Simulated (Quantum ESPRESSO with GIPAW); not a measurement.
# Solid-state NMR of BaZnCO3F2 by GIPAW, part 2 of 2

Wanted: NMR shieldings for each site of BaZnCO3F2.

Quantum ESPRESSO with GIPAW; PBEsol.

So far. Step 2 (Ground state): It converged in 21 cycles to an estimated accuracy of 4e-11 Ry, on 8 irreducible k-points.

### 3. Magnetic response

Level of this step: DFT, PBEsol, plane-wave PAW (pslibrary 1.0.0 recipes), scalar-relativistic, GIPAW shieldings (Quantum ESPRESSO with GIPAW).

A uniform field breaks periodicity, so gipaw.x applies it as a wave of small q and takes the limit. It solves for the first-order states, builds the induced current and gets the field at each nucleus by Biot–Savart; the PAW spheres add what the smooth waves miss near the nuclei. pawproj makes the reconstruction use the PAW data sets' own projectors.

File nmr.in:

```
&inputgipaw
  job = 'nmr'
  prefix = 'x'
  tmp_dir = './tmp/'
  restart_mode = 'from_scratch'
  verbosity = 'low'
  q_gipaw = 0.01
  spline_ps = .true.
  conv_threshold = 1.0d-11
  use_nmr_macroscopic_shape = .false.
  pawproj(1) = .true.
  pawproj(2) = .true.
  pawproj(3) = .true.
  pawproj(4) = .true.
  pawproj(5) = .true.
/
```

On the command line:

```console
$ mpirun -np 4 gipaw.x -in nmr.in > nmr.out
```

What it wrote:

```text
[banner, memory and clock lines left out]
[a note of our patched build left out]

     Parallelizing q-star over 1 images

     IMPORTANT: XC functional enforced from input :
     Exchange-correlation= PBESOL
                           (   1   4  10   8   0   0   0)
     Any further DFT definition will be discarded
     Please, verify this is what you really want

     In Ba.pbesol-spn-kjpaw_psl.1.0.0-gipaw.UPF the largest augmentation function (projectors 4 and 5, L = 2) is 20.3 times
     as large as its charge; the limit is 4.5
     Functions over the limit replaced by smooth ones with the moment of the charge, as in the saved run: 4

     Check: negative core charge=   -0.000004
[...]
projs nearly linearly dependent: l=0  n1,n2= 1, 2  s=  0.99040722
[...]
WARNING: some symmetry operations do not permute x, y and z, so the susceptibility and the shape term are
     wrong: all shieldings move alike (in wurtzite BN nosym gave 13 and 6 ppm more at 3 and 6 points an axis).
     Run pw.x with nosym, and raise the mesh until the susceptibility stays

     alpha_pv=     49.1744 eV

     spline_ps is .false., expect some extrapolation errors

     q-space interpolation up to    66.00 Rydberg

     GIPAW job: nmr
     NMR macroscopic correction: no
[...]
Computing the magnetic susceptibility     isolve=0    ethr=  0.1000E-10
     Starting from scratch
     k-point #    1 of     8      pool #  1    cpu time:       2.5
[...]
End of magnetic susceptibility calculation

     f-sum rule (1st term):
          -100.6964          0.0015          0.0000
            -0.0015       -100.6964          0.0000
             0.0000         -0.0000       -100.7209

     f-sum rule (2nd term):
            -1.9765         -0.0014          0.0000
             0.0014         -1.9765          0.0000
             0.0000          0.0000         -1.9476

     f-sum rule (should be  -102.6583):
          -102.6729          0.0000          0.0000
            -0.0000       -102.6729          0.0000
             0.0000         -0.0000       -102.6684

[... susceptibilities left out ...]
     Contributions to the NMR chemical shifts: -------------------------------

     Macroscopic shape contribution in ppm:                    0.00
             0.0000          0.0000          0.0000
             0.0000          0.0000          0.0000
             0.0000          0.0000          0.0000

     Core contribution in ppm:

     Atom  1  Ba  pos: (  0.000000  0.000000  1.015395)  core sigma:        6128.20
     Atom  2  Ba  pos: (  0.000000  0.000000  0.000000)  core sigma:        6128.20
     Atom  3  Zn  pos: (  0.500000  0.288675  1.523092)  core sigma:        2274.59
     Atom  4  Zn  pos: ( -0.000000  0.577350  0.507697)  core sigma:        2274.59
     Atom  5  F   pos: ( -0.000000  0.577350  0.924047)  core sigma:         305.83
     Atom  6  F   pos: (  0.500000  0.288675  1.939442)  core sigma:         305.83
     Atom  7  F   pos: (  0.500000  0.288675  1.106743)  core sigma:         305.83
     Atom  8  F   pos: ( -0.000000  0.577350  0.091348)  core sigma:         305.83
     Atom  9  O   pos: ( -0.174217  0.778378  1.523092)  core sigma:         270.50
     Atom 10  O   pos: (  0.586987  0.540065  0.507697)  core sigma:         270.50
     Atom 11  O   pos: (  0.261204  0.627713  1.523092)  core sigma:         270.50
     Atom 12  O   pos: (  0.674217  0.087647  0.507697)  core sigma:         270.50
     Atom 13  O   pos: ( -0.086987  0.325960  1.523092)  core sigma:         270.50
     Atom 14  O   pos: (  0.238796  0.238313  0.507697)  core sigma:         270.50
     Atom 15  C   pos: ( -0.000000  0.577350  1.523092)  core sigma:         199.99
     Atom 16  C   pos: (  0.500000  0.288675  0.507697)  core sigma:         199.99

     Bare contribution in ppm:

     Atom  1  Ba  pos: (  0.000000  0.000000  1.015395)  bare sigma:         107.17
[...]
Atom  2  Ba  pos: (  0.000000  0.000000  0.000000)  bare sigma:         107.17
[...]
Atom  3  Zn  pos: (  0.500000  0.288675  1.523092)  bare sigma:          36.36
[...]
Atom  4  Zn  pos: ( -0.000000  0.577350  0.507697)  bare sigma:          36.36
[...]
Atom  5  F   pos: ( -0.000000  0.577350  0.924047)  bare sigma:          76.18
[...]
Atom  6  F   pos: (  0.500000  0.288675  1.939442)  bare sigma:          76.18
[...]
Atom  7  F   pos: (  0.500000  0.288675  1.106743)  bare sigma:          76.18
[...]
Atom  8  F   pos: ( -0.000000  0.577350  0.091348)  bare sigma:          76.18
[...]
Atom  9  O   pos: ( -0.174217  0.778378  1.523092)  bare sigma:          10.16
[...]
Atom 10  O   pos: (  0.586987  0.540065  0.507697)  bare sigma:          10.16
[...]
Atom 11  O   pos: (  0.261204  0.627713  1.523092)  bare sigma:          10.16
[...]
Atom 12  O   pos: (  0.674217  0.087647  0.507697)  bare sigma:          10.16
[...]
Atom 13  O   pos: ( -0.086987  0.325960  1.523092)  bare sigma:          10.16
[...]
Atom  3  Zn  pos: (  0.500000  0.288675  1.523092)  para_oo sigma:          -4.88
[...]
Atom  4  Zn  pos: ( -0.000000  0.577350  0.507697)  para_oo sigma:          -4.88
[...]
Atom  5  F   pos: ( -0.000000  0.577350  0.924047)  para_oo sigma:           0.27
[...]
Atom  6  F   pos: (  0.500000  0.288675  1.939442)  para_oo sigma:           0.27
[...]
Atom  7  F   pos: (  0.500000  0.288675  1.106743)  para_oo sigma:           0.27
[...]
Atom  8  F   pos: ( -0.000000  0.577350  0.091348)  para_oo sigma:           0.27
[...]
Atom  9  O   pos: ( -0.174217  0.778378  1.523092)  para_oo sigma:          -2.20
[...]
Atom 10  O   pos: (  0.586987  0.540065  0.507697)  para_oo sigma:          -2.20
[...]
Atom 11  O   pos: (  0.261204  0.627713  1.523092)  para_oo sigma:          -2.20
[...]
Atom 12  O   pos: (  0.674217  0.087647  0.507697)  para_oo sigma:          -2.20
[...]
Atom 13  O   pos: ( -0.086987  0.325960  1.523092)  para_oo sigma:          -2.20
[...]
Atom 14  O   pos: (  0.238796  0.238313  0.507697)  para_oo sigma:          -2.20
[...]
Atom 15  C   pos: ( -0.000000  0.577350  1.523092)  para_oo sigma:          -0.59
[...]
Atom 16  C   pos: (  0.500000  0.288675  0.507697)  para_oo sigma:          -0.59
[...]
Paramagnetic US L_R Q_R contribution in ppm:

     Atom  1  Ba  pos: (  0.000000  0.000000  1.015395)  para_lq sigma:        2415.75
[...]
Atom  2  Ba  pos: (  0.000000  0.000000  0.000000)  para_lq sigma:        2415.75
[...]
Atom  3  Zn  pos: (  0.500000  0.288675  1.523092)  para_lq sigma:       -1762.08
[...]
Atom  4  Zn  pos: ( -0.000000  0.577350  0.507697)  para_lq sigma:       -1762.08
[...]
Atom  5  F   pos: ( -0.000000  0.577350  0.924047)  para_lq sigma:        -322.86
[...]
Atom  6  F   pos: (  0.500000  0.288675  1.939442)  para_lq sigma:        -322.86
[...]
Atom  7  F   pos: (  0.500000  0.288675  1.106743)  para_lq sigma:        -322.86
[...]
Atom  8  F   pos: ( -0.000000  0.577350  0.091348)  para_lq sigma:        -322.86
[...]
Atom  9  O   pos: ( -0.174217  0.778378  1.523092)  para_lq sigma:        -213.63
[...]
Atom 10  O   pos: (  0.586987  0.540065  0.507697)  para_lq sigma:        -213.63
[...]
Atom 11  O   pos: (  0.261204  0.627713  1.523092)  para_lq sigma:        -213.63
[...]
Atom 12  O   pos: (  0.674217  0.087647  0.507697)  para_lq sigma:        -213.63
[...]
Atom 13  O   pos: ( -0.086987  0.325960  1.523092)  para_lq sigma:        -213.63
[...]
Atom 14  O   pos: (  0.238796  0.238313  0.507697)  para_lq sigma:        -213.63
[...]
Atom 15  C   pos: ( -0.000000  0.577350  1.523092)  para_lq sigma:         -29.47
[...]
Atom 16  C   pos: (  0.500000  0.288675  0.507697)  para_lq sigma:         -29.47
[...]
Total NMR chemical shifts in ppm: ---------------------------------------
     (adopting the Simpson convention for anisotropy and asymmetry)-----------

     Atom  1  Ba  pos: (  0.000000  0.000000  1.015395)  Total sigma:        5360.61
          5390.5543         11.5974          0.0000
           -11.5974       5390.5543          0.0000
             0.0000          0.0000       5300.7169

     Ba      1    anisotropy:    -89.84    eta:    0.0000
[...]
Atom  2  Ba  pos: (  0.000000  0.000000  0.000000)  Total sigma:        5360.61
[... its tensor is left out ...]
     Atom  3  Zn  pos: (  0.500000  0.288675  1.523092)  Total sigma:        1637.67
          1643.5041        -15.6027         -0.0000
            15.6027       1643.5041         -0.0000
             0.0000         -0.0000       1626.0046

     Zn      3    anisotropy:    -17.50    eta:    0.0000
[...]
Atom  4  Zn  pos: ( -0.000000  0.577350  0.507697)  Total sigma:        1637.67
[... its tensor is left out ...]
     Atom  5  F   pos: ( -0.000000  0.577350  0.924047)  Total sigma:         228.42
           232.2566         -3.6575         -0.0000
             3.6575        232.2566          0.0000
             0.0000          0.0000        220.7578

     F       5    anisotropy:    -11.50    eta:    0.0000
[...]
Atom  6  F   pos: (  0.500000  0.288675  1.939442)  Total sigma:         228.42
[... its tensor is left out ...]
     Atom  7  F   pos: (  0.500000  0.288675  1.106743)  Total sigma:         228.42
[... its tensor is left out ...]
     Atom  8  F   pos: ( -0.000000  0.577350  0.091348)  Total sigma:         228.42
[... its tensor is left out ...]
     Atom  9  O   pos: ( -0.174217  0.778378  1.523092)  Total sigma:          54.26
             1.6847        -61.5421          0.0000
           -54.9847         11.6869         -0.0000
             0.0000         -0.0000        149.4062

     O       9    anisotropy:   -159.08    eta:    0.7944
[...]
Atom 10  O   pos: (  0.586987  0.540065  0.507697)  Total sigma:          54.26
[... its tensor is left out ...]
     Atom 11  O   pos: (  0.261204  0.627713  1.523092)  Total sigma:          54.26
[... its tensor is left out ...]
     Atom 12  O   pos: (  0.674217  0.087647  0.507697)  Total sigma:          54.26
[... its tensor is left out ...]
     Atom 13  O   pos: ( -0.086987  0.325960  1.523092)  Total sigma:          54.26
[... its tensor is left out ...]
     Atom 14  O   pos: (  0.238796  0.238313  0.507697)  Total sigma:          54.26
[... its tensor is left out ...]
     Atom 15  C   pos: ( -0.000000  0.577350  1.523092)  Total sigma:          -9.11
           -33.3107          8.7903          0.0000
            -8.7903        -33.3107          0.0000
             0.0000          0.0000         39.2847

     C      15    anisotropy:     72.60    eta:    0.0000
[...]
Atom 16  C   pos: (  0.500000  0.288675  0.507697)  Total sigma:          -9.11
[... its tensor is left out ...]
```

The job ended after 22 min (4 MPI ranks of Arm Neoverse V1, shared host; peak memory 0.77 GiB; 86 min of CPU time).

The f-sum rule is met to 0.015 of 102.7 (0.01 %). Converged shieldings require that this miss be small, but a small miss does not prove them. gipaw.x warns that with these symmetry operations the susceptibility and the shape term are unreliable; the other terms are not touched. This build smooths some augmentation functions of the files as it reads them, which, it says, moves results; by how much was not measured here.

From the symmetric part of each tensor, with principal values σ11 ≤ σ22 ≤ σ33: σ_iso is their mean, the span is σ33 − σ11 and the skew 3(σ_iso − σ22)/span. (gipaw.x prints an anisotropy in another convention.)

| site | atom no. | atoms in cell | σ_iso (ppm) | span (ppm) | skew |
| --- | --- | --- | --- | --- | --- |
| Ba | 1 | 2 | 5361 | 90 | -1.00 |
| Zn | 3 | 2 | 1638 | 18 | -1.00 |
| F | 5 | 4 | 228.4 | 11.5 | -1.00 |
| O | 9 | 6 | 54.3 | 201.2 | -0.16 |
| C | 15 | 2 | -9.1 | 72.6 | 1.00 |

The macroscopic shape term is switched off. For a spherical sample the valence susceptibility of this run would add about 10 ppm to every site, a rough estimate, since the susceptibility converges slowly and lacks part of the PAW terms, above all in hexagonal and trigonal cells. Differences within the crystal don't depend on it, but shieldings of different compounds can't be compared to better than a few ppm without it.

An axis of order three or more runs through Ba, Zn, F and C, so two principal values coincide and the skew is ±1. In this run the largest span is that of O (site symmetry m), with principal values -51.8, 65.2 and 149.4 ppm. On F the least shielded direction lies along its short bond to Zn. On O the middle shielded direction lies along its short bond to C.

17O, 67Zn and 137Ba also have a quadrupolar coupling here. It is not given: on PAW files the efg job of this gipaw.x leaves out the augmentation charge of neighbouring atoms and can miss by tens of per cent.

### 4. NMR parameters by site

Spectra are read against a reference compound, and shifts rise as shieldings fall. A slope other than one corrects for the functional's tendency to overstate or understate differences of shielding.

Shifts follow from reference lines fitted to measured solids with this functional and these files. 19F: δ = (90.6 − σ) / 1.258, zero at CFCl3, fitted to 14 measured values, from BaF2, BaLiF3, CdF2, InF3, K3YF6, KF, LiF, MgF2 and NaF and others, with a scatter of 7.1 ppm r.m.s. (CaF2 and ScF3 fall off this line, as semilocal functionals put their cations' empty d or f shells too low, and are left out), on σ without the shape term; 13C: δ = (162.2 − σ), zero at TMS, fitted to 5 measured values, from C, Li2CO3, MgCO3, Na2CO3 and SiC, with a scatter of 0.85 ppm r.m.s., on σ without the shape term. Kinds of site that fitted badly were split off after the misses were seen, so the scatter is that of the points kept.

Covalently bonded atoms count as neighbours within 1.18 times the sum of their radii. Otherwise a cation's neighbours lie within 1.2 times its shortest bond (1.3 for large cations, each anion's radius taken off where they differ), and an anion's are the cations that count it.

| site | atom no. | atoms in cell | surroundings | bonds (Å) | δ_iso (ppm) |
| --- | --- | --- | --- | --- | --- |
| Ba | 1 | 2 | BaF6O6 | 2.84 to 2.96 | - |
| Zn | 3 | 2 | ZnF2O3 | 2.01 to 2.02 | - |
| F | 5 | 4 | bound to ZnBa3 | 2.02 to 2.84 | -109.6 |
| O | 9 | 6 | bound to CZnBa2 | 1.29 to 2.96 | - |
| C | 15 | 2 | CO3 | 1.291 | 171.4 |

Simulated spectrum, 19F MAS at 40 kHz, 20 T (801.6 MHz), lines broadened by 2 ppm; rigid lattice, with dipolar and J couplings left out: a single narrow line at -109.6 ppm.

Simulated spectrum: 13C static powder, 9.4 T (100.7 MHz), lines broadened by 1.5 ppm; rigid lattice, with dipolar and J couplings left out.

δ (ppm), intensity and a bar:
```
    204.3       0.00 
    201.5       0.00 
    198.7       0.01 
    195.9       0.60 ##################
    195.0       1.00 ##############################
    193.3       0.57 #################
    190.5       0.38 ###########
    187.7       0.30 #########
    185.2       0.26 ########
    182.4       0.23 #######
    179.6       0.21 ######
    177.0       0.19 ######
    174.2       0.18 #####
    171.4       0.17 #####
    168.6       0.16 #####
    166.0       0.15 #####
    163.2       0.15 ####
    160.4       0.14 ####
    157.9       0.14 ####
    155.1       0.13 ####
    152.3       0.13 ####
    149.7       0.12 ####
    146.9       0.12 ####
    144.1       0.12 ###
    141.3       0.11 ###
    138.8       0.11 ###
    136.0       0.11 ###
    133.2       0.11 ###
    130.6       0.10 ###
    127.8       0.10 ###
    125.0       0.10 ###
    122.4       0.02 #
    119.6       0.00 
    116.8       0.00 
    114.3       0.00
```

Most prominent maxima (ppm: height): 195.0: 1.00.

### 5. Summary of results

```yaml
19f_shift: -109.6 ppm
13c_shift: 171.4 ppm
17o_shielding_without_shape_term: 54.3 ppm
67zn_shielding_without_shape_term: 1638 ppm
137ba_shielding_without_shape_term: 5361 ppm
```

In words: 19F has one site (bound to ZnBa3), with isotropic shift -109.6 ppm. 13C has one site (CO3), with isotropic shift 171.4 ppm. No sound run at another cutoff or mesh is at hand, so convergence rests on the f-sum rule and on experience with these files. Spin-orbit coupling is missing, which matters for Ba. The scalar-relativistic files are used with non-relativistic response operators, which weighs most on the heavy atoms' own shieldings. This build of gipaw.x prints that it is not audited and that its numbers are no references by themselves. It also reports spline_ps as false although the input sets it; why was not traced.

[Banner, clock, file and message-heading lines were taken out of the pw.x and gipaw.x logs.]

[Logs are printed without paths, hosts, clocks, repeated set-up lines and the standing remarks that a program may print on its own settings, such as how far it seeks lower states.]

[Hosts, paths, dates, database ids (printed as entryN), source tags and the programs' standing remarks are cut or masked in the printed files.]

[Where no reference line passes its bar on scatter, no shift is given, so a measured shift of this compound may stand uncompared.]

[This study's Quantum ESPRESSO runs used a patched development version (8.0dev).]
